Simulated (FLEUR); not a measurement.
# HoBi: parallel and opposed starts

Does HoBi prefer parallel or opposed moments?

Main program and level: FLEUR MaX-R8.1; PBE with U = 6 eV on Ho f; all-electron FLAPW, Dirac cores, scalar-relativistic bands.

This is a report of a sequence of runs, with most program output left out.

## (1) Starting point

Symmetry: Fm-3m, No. 225, cubic system. Conventional cell: a = 6.228 Å, b = 6.228 Å, c = 6.228 Å, α = 90.00°, β = 90.00°, γ = 90.00°. Nearest to Ho lie 6 Bi at 3.11 Å. Nearest to Bi lie 6 Ho at 3.11 Å. Farther neighbours are not listed.

Coordinates:

```
Ho Bi
1.0
     0.00000    3.11400    3.11400
     3.11400    0.00000    3.11400
     3.11400    3.11400    0.00000
Ho Bi
1 1
Direct
  0.00000 0.00000 0.00000
  0.50000 0.50000 0.50000
```

## (2) Start 1: ferro +

The parallel start is the test of whether parallel moments hold. A Hubbard U acts on the open shell, since semilocal functionals spread its electrons too much.

The file n_mmp_mat seeds the f occupations with whole cubic orbitals by Hund's first rule, so that the U acts from the first pass. inpgen writes inp.xml from crystal.txt; cutoffs, mixing, functional, smearing and local orbitals are then set in the file. The k list default-1 (kpts.xml, not shown) is a Γ-centred 10×10×10 mesh; where the ranks do not divide the number of points, some are split in two of half the weight.

inp.xml

```
<?xml version="1.0" encoding="UTF-8" standalone="no"?>
<fleurInput fleurInputVersion="0.39">
   <comment>
      HoBi
   </comment>
   <calculationSetup>
      <cutoffs Kmax="3.6" Gmax="10.8" GmaxXC="10.8" numbands="0"/>
      <scfLoop itmax="120" minDistance="0.0001" maxIterBroyd="15" imix="Anderson" alpha="0.05" precondParam="0.0" spinf="2.0" sdNocoIR="T"/>
      <coreElectrons ctail="T" frcor="F" kcrel="0" coretail_lmax="0"/>
      <xcFunctional name="pbe" relativisticCorrections="F"/>
      <magnetism jspins="2"/>
      <soc l_soc="F" theta="0.0" phi="0.0" spav="F"/>
      <expertModes spex="0" secvar="F"/>
      <geometryOptimization l_f="F" forcealpha="1.0" forcemix="BFGS" epsdisp="0.00001" epsforce="0.00001"/>
      <ldaU l_linMix="F" mixParam="0.05" spinf="1.0"/>
   </calculationSetup>
   <cell>
      <bzIntegration valenceElectrons="36.0" mode="hist" fermiSmearingEnergy="0.0055124">
         <kPointListSelection listName="default-1"/>
         <xi:include xmlns:xi="http://www.w3.org/2001/XInclude" href="kpts.xml"> </xi:include>
      </bzIntegration>
      <xi:include xmlns:xi="http://www.w3.org/2001/XInclude" href="sym.xml"> </xi:include>
      <bulkLattice scale="1.0">
         <bravaisMatrix>
            <row-1>    0.0000000000000000     5.8846071520043992     5.8846071520043992</row-1>
            <row-2>    5.8846071520043992     0.0000000000000000     5.8846071520043992</row-2>
            <row-3>    5.8846071520043992     5.8846071520043992     0.0000000000000000</row-3>
         </bravaisMatrix>
      </bulkLattice>
   </cell>
   <atomSpecies>
      <species name="Holmium (H4.001" element="Ho" atomicNumber="67">
         <mtSphere radius="2.8" gridPoints="925" logIncrement="0.014"/>
         <atomicCutoffs lmax="10" lnonsphr="8"/>
         <electronConfig flipSpins="F">
            <coreConfig>(1s1/2) (2s1/2) (2p1/2) (2p3/2) (3s1/2) (3p1/2) (3p3/2) (4s1/2) (3d3/2) (3d5/2) (4p1/2) (4p3/2) (4d3/2) (4d5/2)</coreConfig>
            <valenceConfig>(5s1/2) (5p1/2) (5p3/2) (6s1/2) (4f5/2) (4f7/2)</valenceConfig>
            <stateOccupation state="(4f5/2)" spinUp="3.0" spinDown="1.7142857142857"/>
            <stateOccupation state="(4f7/2)" spinUp="4.0" spinDown="2.2857142857143"/>
         </electronConfig>
         <energyParameters s="6" p="6" d="5" f="4"/>
         <ldaU l="3" U="6.0" J="0.0" l_amf="F"/>
         <lo type="SCLO" l="0" n="5" eDeriv="0"/>
         <lo type="SCLO" l="1" n="5" eDeriv="0"/>
      </species>
      <species name="Bismuth (Bi)" element="Bi" atomicNumber="83">
         <mtSphere radius="2.8" gridPoints="925" logIncrement="0.015"/>
         <atomicCutoffs lmax="10" lnonsphr="8"/>
         <electronConfig flipSpins="F">
            <coreConfig>(1s1/2) (2s1/2) (2p1/2) (2p3/2) (3s1/2) (3p1/2) (3p3/2) (4s1/2) (3d3/2) (3d5/2) (4p1/2) (4p3/2) (5s1/2) (4d3/2) (4d5/2) (5p1/2) (5p3/2) (4f5/2) (4f7/2)</coreConfig>
            <valenceConfig>(6s1/2) (5d3/2) (5d5/2) (6p1/2) (6p3/2)</valenceConfig>
            <stateOccupation state="(6p1/2)" spinUp="0.500000" spinDown="0.500000"/>
            <stateOccupation state="(6p3/2)" spinUp="1.000000" spinDown="1.000000"/>
         </electronConfig>
         <energyParameters s="6" p="6" d="6" f="5"/>
         <lo type="SCLO" l="2" n="5" eDeriv="0"/>
      </species>
   </atomSpecies>
   <atomGroups>
      <atomGroup species="Holmium (H4.001">
         <relPos label="                   1">.0000000000 .0000000000 .0000000000</relPos>
         <force calculate="T" relaxXYZ="TTT"/>
      </atomGroup>
      <atomGroup species="Bismuth (Bi)">
         <relPos label="                   2">1.000/2.000 1.000/2.000 1.000/2.000</relPos>
         <force calculate="T" relaxXYZ="TTT"/>
      </atomGroup>
   </atomGroups>
   <output dos="F" band="F" slice="F">
      <bandDOS minEnergy="-.5*Htr" maxEnergy="0.5*Htr" sigma="0.015" storeEVData="T"/>
      <plotting iplot="0" polar="F">
         <plot TwoD="T" vec1="  1.0  0.0  0.0" vec2="  0.0  1.0  0.0" vec3="  0.0  0.0  1.0" zero="  0.0  0.0  0.0" file="plot"/>
      </plotting>
      <moessbauerParams electricFieldGradient="F" isomerShift="F" coreHyperfine="F" valenceHyperfine="F"/>
   </output>
</fleurInput>
```

crystal.txt

```
HoBi
&input film=F cartesian=F /
0.00000000000  3.11400000000  3.11400000000
3.11400000000  0.00000000000  3.11400000000
3.11400000000  3.11400000000  0.00000000000
1.8897261246
1.0 1.0 1.0

2
67 0.00000000000  0.00000000000  0.00000000000 : 4.001
83 0.50000000000  0.50000000000  0.50000000000

&kpt div1=10 div2=10 div3=10 gamma=T /
```

Run with:

```console
OMP_NUM_THREADS=1 inpgen -f crystal.txt > inpgen.log  # inp.xml is then edited as shown
OMP_NUM_THREADS=1 mpirun -n 4 fleur_MPI > fleur.log
```

Elapsed: 45 s, on 4 MPI ranks of Arm Neoverse V1, shared host; peak memory 0.25 GiB; 3 min of CPU time.

This step gave:

```yaml
free_energy: -930906.0493 eV
program_s_band_gap_on_this_mesh_in_a_metal_only_a_level_spacing: 0.03815 eV
magnetization: 3.983 μB
final_state: ferromagnetic
largest_moment: 3.999 μB
```

After 28 cycles the largest moment stands at 4.00 μB.

## (3) Order 2, typed as antiferro q=(0,0,1/2) +-

An opposed order shows whether neighbours prefer unlike signs.

The cell is doubled to 4 atoms to hold this order. The mesh is halved along the doubled vector, so that both cells sample the same points. The k list default-1 (kpts.xml, not shown) is a Γ-centred 10×10×5 mesh.

Edit inp.xml of step 2 so:

```diff
@@ -17,3 +17,3 @@
    <cell>
-      <bzIntegration valenceElectrons="36.0" mode="hist" fermiSmearingEnergy="0.0055124">
+      <bzIntegration valenceElectrons="72.0" mode="hist" fermiSmearingEnergy="0.0055124">
          <kPointListSelection listName="default-1"/>
@@ -26,3 +26,3 @@
             <row-2>    5.8846071520043992     0.0000000000000000     5.8846071520043992</row-2>
-            <row-3>    5.8846071520043992     5.8846071520043992     0.0000000000000000</row-3>
+            <row-3>   11.7692143040087984    11.7692143040087984     0.0000000000000000</row-3>
          </bravaisMatrix>
@@ -39,2 +39,16 @@
             <stateOccupation state="(4f7/2)" spinUp="4.0" spinDown="2.2857142857143"/>
+         </electronConfig>
+         <energyParameters s="6" p="6" d="5" f="4"/>
+         <ldaU l="3" U="6.0" J="0.0" l_amf="F"/>
+         <lo type="SCLO" l="0" n="5" eDeriv="0"/>
+         <lo type="SCLO" l="1" n="5" eDeriv="0"/>
+      </species>
+      <species name="Holmium (H-4.001" element="Ho" atomicNumber="67">
+         <mtSphere radius="2.8" gridPoints="925" logIncrement="0.014"/>
+         <atomicCutoffs lmax="10" lnonsphr="8"/>
+         <electronConfig flipSpins="F">
+            <coreConfig>(1s1/2) (2s1/2) (2p1/2) (2p3/2) (3s1/2) (3p1/2) (3p3/2) (4s1/2) (3d3/2) (3d5/2) (4p1/2) (4p3/2) (4d3/2) (4d5/2)</coreConfig>
+            <valenceConfig>(5s1/2) (5p1/2) (5p3/2) (6s1/2) (4f5/2) (4f7/2)</valenceConfig>
+            <stateOccupation state="(4f5/2)" spinUp="1.7142857142857" spinDown="3.0"/>
+            <stateOccupation state="(4f7/2)" spinUp="2.2857142857143" spinDown="4.0"/>
          </electronConfig>
@@ -63,4 +77,9 @@
       </atomGroup>
+      <atomGroup species="Holmium (H-4.001">
+         <relPos label="                   2">.0000000000 .0000000000 1.000/2.000</relPos>
+         <force calculate="T" relaxXYZ="TTT"/>
+      </atomGroup>
       <atomGroup species="Bismuth (Bi)">
-         <relPos label="                   2">1.000/2.000 1.000/2.000 1.000/2.000</relPos>
+         <relPos label="                   3">1.000/2.000 1.000/2.000 1.000/4.000</relPos>
+         <relPos label="                   4">1.000/2.000 1.000/2.000 -1.000/4.000</relPos>
          <force calculate="T" relaxXYZ="TTT"/>
```

crystal.txt

```
HoBi
&input film=F cartesian=F /
0.00000000000  3.11400000000  3.11400000000
3.11400000000  0.00000000000  3.11400000000
6.22800000000  6.22800000000  0.00000000000
1.8897261246
1.0 1.0 1.0

4
67 0.00000000000  0.00000000000  0.00000000000 : 4.001
67 0.00000000000  0.00000000000  0.50000000000 : -4.001
83 0.50000000000  0.50000000000  0.25000000000
83 0.50000000000  0.50000000000  0.75000000000

&kpt div1=10 div2=10 div3=5 gamma=T /
```

The job ended after 13 min (4 MPI ranks; peak memory 0.59 GiB).

Spin moment in the muffin-tin sphere by atom:

```tsv
atom	spin moment in the muffin-tin sphere (μB)
Ho1	4.02
Ho2	-4.02
Bi3	0.00
Bi4	0.00
```

Read from the output:

```
free energy                                                       : -1861812.1030 eV
program's band gap on this mesh (in a metal only a level spacing) : 0.02858 eV
magnetization                                                     : 0 μB
final state                                                       : antiferromagnetic
```

It lies 2.16 meV a seeded atom under the first start, and its largest moment is 4.02 μB against 4.00 μB.

## (4) Order 3, typed as antiferro q=(0,1/2,1/2) +-

The cell is doubled to 4 atoms to hold this order. The mesh is halved along the doubled vector, so that both cells sample the same points. The k list default-1 (kpts.xml, not shown) is a Γ-centred 10×5×10 mesh.

Edit inp.xml of step 3 so:

```diff
@@ -25,4 +25,4 @@
             <row-1>    0.0000000000000000     5.8846071520043992     5.8846071520043992</row-1>
-            <row-2>    5.8846071520043992     0.0000000000000000     5.8846071520043992</row-2>
-            <row-3>   11.7692143040087984    11.7692143040087984     0.0000000000000000</row-3>
+            <row-2>   11.7692143040087984     0.0000000000000000    11.7692143040087984</row-2>
+            <row-3>   11.7692143040087984     5.8846071520043992     5.8846071520043992</row-3>
          </bravaisMatrix>
@@ -78,3 +78,3 @@
       <atomGroup species="Holmium (H-4.001">
-         <relPos label="                   2">.0000000000 .0000000000 1.000/2.000</relPos>
+         <relPos label="                   2">.0000000000 1.000/2.000 .0000000000</relPos>
          <force calculate="T" relaxXYZ="TTT"/>
@@ -82,4 +82,7 @@
       <atomGroup species="Bismuth (Bi)">
-         <relPos label="                   3">1.000/2.000 1.000/2.000 1.000/4.000</relPos>
-         <relPos label="                   4">1.000/2.000 1.000/2.000 -1.000/4.000</relPos>
+         <relPos label="                   3">1.000/2.000 .0000000000 1.000/2.000</relPos>
+         <force calculate="T" relaxXYZ="TTT"/>
+      </atomGroup>
+      <atomGroup species="Bismuth (Bi)">
+         <relPos label="                   4">1.000/2.000 1.000/2.000 1.000/2.000</relPos>
          <force calculate="T" relaxXYZ="TTT"/>
```

crystal.txt

```
HoBi
&input film=F cartesian=F /
0.00000000000  3.11400000000  3.11400000000
6.22800000000  0.00000000000  6.22800000000
6.22800000000  3.11400000000  3.11400000000
1.8897261246
1.0 1.0 1.0

4
67 0.00000000000  0.00000000000  0.00000000000 : 4.001
67 0.00000000000  0.50000000000  0.00000000000 : -4.001
83 0.50000000000  0.00000000000  0.50000000000
83 0.50000000000  0.50000000000  0.50000000000

&kpt div1=10 div2=5 div3=10 gamma=T /
```

Wall time 12 min (4 MPI ranks); peak memory 0.59 GiB.

Spin moment in the muffin-tin sphere by atom:

```tsv
atom	spin moment in the muffin-tin sphere (μB)
Ho1	4.01
Ho2	-4.01
Bi3	0.01
Bi4	-0.01
```

Read from the output:

```yaml
free_energy: -1861812.0995 eV
program_s_band_gap_on_this_mesh_in_a_metal_only_a_level_spacing: 0.008100 eV
magnetization: 0 μB
final_state: antiferromagnetic
```

It lies 0.415 meV a seeded atom under the first start, and its largest moment is 4.01 μB against 4.00 μB.

## (5) The states side by side

Free energies are divided by the number of seeded atoms, so that cells of unlike size compare. Wavevectors q in the names are fractions of the primitive cell's reciprocal vectors.

Orders:

```tsv
start	final state	typed order kept	energy over the lowest (meV a seeded atom)	largest sphere moment (μB)	net moment (μB a primitive cell)	mesh matched	CPU time (s)
ferro +	ferromagnetic	yes	2.157	3.999	3.983	yes	181.4
antiferro q=(0,0,1/2) +-	antiferromagnetic	yes	0	4.022	0	yes	3128
antiferro q=(0,1/2,1/2) +-	antiferromagnetic	yes	1.742	4.007	0	yes	2900
```

## (6) Spin–orbit coupling, moments along [001]

Spin–orbit coupling ties the spins to the lattice and lets orbital moments form.

A new self-consistent run of the start antiferro q=(0,0,1/2) +-, with the moments along z. Here n_mmp_mat seeds f states of whole m by Hund's three rules. The k list default-1 (kpts.xml, not shown) is a Γ-centred 10×10×5 mesh.

Edit inp.xml of step 2 so:

```diff
@@ -6,3 +6,3 @@
    <calculationSetup>
-      <cutoffs Kmax="3.6" Gmax="10.8" GmaxXC="10.8" numbands="0"/>
+      <cutoffs Kmax="3.6" Gmax="10.8" GmaxXC="10.8" numbands="152"/>
       <scfLoop itmax="120" minDistance="0.0001" maxIterBroyd="15" imix="Anderson" alpha="0.05" precondParam="0.0" spinf="2.0" sdNocoIR="T"/>
@@ -11,3 +11,3 @@
       <magnetism jspins="2"/>
-      <soc l_soc="F" theta="0.0" phi="0.0" spav="F"/>
+      <soc l_soc="T" theta="0.0" phi="0.0" spav="F"/>
       <expertModes spex="0" secvar="F"/>
@@ -17,3 +17,3 @@
    <cell>
-      <bzIntegration valenceElectrons="36.0" mode="hist" fermiSmearingEnergy="0.0055124">
+      <bzIntegration valenceElectrons="72.0" mode="hist" fermiSmearingEnergy="0.0055124">
          <kPointListSelection listName="default-1"/>
@@ -26,3 +26,3 @@
             <row-2>    5.8846071520043992     0.0000000000000000     5.8846071520043992</row-2>
-            <row-3>    5.8846071520043992     5.8846071520043992     0.0000000000000000</row-3>
+            <row-3>   11.7692143040087984    11.7692143040087984     0.0000000000000000</row-3>
          </bravaisMatrix>
@@ -39,2 +39,16 @@
             <stateOccupation state="(4f7/2)" spinUp="4.0" spinDown="2.2857142857143"/>
+         </electronConfig>
+         <energyParameters s="6" p="6" d="5" f="4"/>
+         <ldaU l="3" U="6.0" J="0.0" l_amf="F"/>
+         <lo type="SCLO" l="0" n="5" eDeriv="0"/>
+         <lo type="SCLO" l="1" n="5" eDeriv="0"/>
+      </species>
+      <species name="Holmium (H-4.001" element="Ho" atomicNumber="67">
+         <mtSphere radius="2.8" gridPoints="925" logIncrement="0.014"/>
+         <atomicCutoffs lmax="10" lnonsphr="8"/>
+         <electronConfig flipSpins="F">
+            <coreConfig>(1s1/2) (2s1/2) (2p1/2) (2p3/2) (3s1/2) (3p1/2) (3p3/2) (4s1/2) (3d3/2) (3d5/2) (4p1/2) (4p3/2) (4d3/2) (4d5/2)</coreConfig>
+            <valenceConfig>(5s1/2) (5p1/2) (5p3/2) (6s1/2) (4f5/2) (4f7/2)</valenceConfig>
+            <stateOccupation state="(4f5/2)" spinUp="1.7142857142857" spinDown="3.0"/>
+            <stateOccupation state="(4f7/2)" spinUp="2.2857142857143" spinDown="4.0"/>
          </electronConfig>
@@ -63,4 +77,9 @@
       </atomGroup>
+      <atomGroup species="Holmium (H-4.001">
+         <relPos label="                   2">.0000000000 .0000000000 1.000/2.000</relPos>
+         <force calculate="T" relaxXYZ="TTT"/>
+      </atomGroup>
       <atomGroup species="Bismuth (Bi)">
-         <relPos label="                   2">1.000/2.000 1.000/2.000 1.000/2.000</relPos>
+         <relPos label="                   3">1.000/2.000 1.000/2.000 1.000/4.000</relPos>
+         <relPos label="                   4">1.000/2.000 1.000/2.000 -1.000/4.000</relPos>
          <force calculate="T" relaxXYZ="TTT"/>
```

crystal.txt

```
HoBi
&input film=F cartesian=F /
0.00000000000  3.11400000000  3.11400000000
3.11400000000  0.00000000000  3.11400000000
6.22800000000  6.22800000000  0.00000000000
1.8897261246
1.0 1.0 1.0

4
67 0.00000000000  0.00000000000  0.00000000000 : 4.001
67 0.00000000000  0.00000000000  0.50000000000 : -4.001
83 0.50000000000  0.50000000000  0.25000000000
83 0.50000000000  0.50000000000  0.75000000000

&soc 0.0000000 0.0000000 /
&kpt div1=10 div2=10 div3=5 gamma=T /
```

Wall time 1.7 h (4 MPI ranks); peak memory 2.3 GiB.

The run was cut off at its time limit.

After 48 cycles the density distance stands at 0.087 me/bohr³, above the threshold of 0.0001.

## (7) Results

- lowest state found: antiferromagnetic (typed antiferro q=(0,0,1/2) +-)
- largest site spin moment: 4.02 μB
- next finished state: antiferromagnetic, 1.74 meV a seeded atom higher

In words: The lowest state found is antiferromagnetic, reached from the start antiferro q=(0,0,1/2) +-, with moments up to 4.02 μB. The two lowest states lie so close that the mesh, the functional or spin–orbit coupling could swap them. The self-consistent run with spin–orbit coupling gave no result. Only 3 starts were tried; other patterns of signs, canted and longer-period orders were not. Open f shells have many stationary orbital fillings, so the state need not be the lowest, and spin-only moments miss the orbital part.

[Logs and program files are shortened in this print: banners, set-up blocks, solver, clock and traceback lines can be left out without a mark of their own.]

[Logs are printed without paths, hosts, clocks, repeated set-up lines and the standing remarks that a program may print on its own settings, such as how far it seeks lower states.]

[Hosts, paths, dates, database ids (printed as entryN), source tags and the programs' standing remarks are cut or masked in the printed files.]

[Where a cell is said to come from a database of computed structures, the database is the Materials Project.]
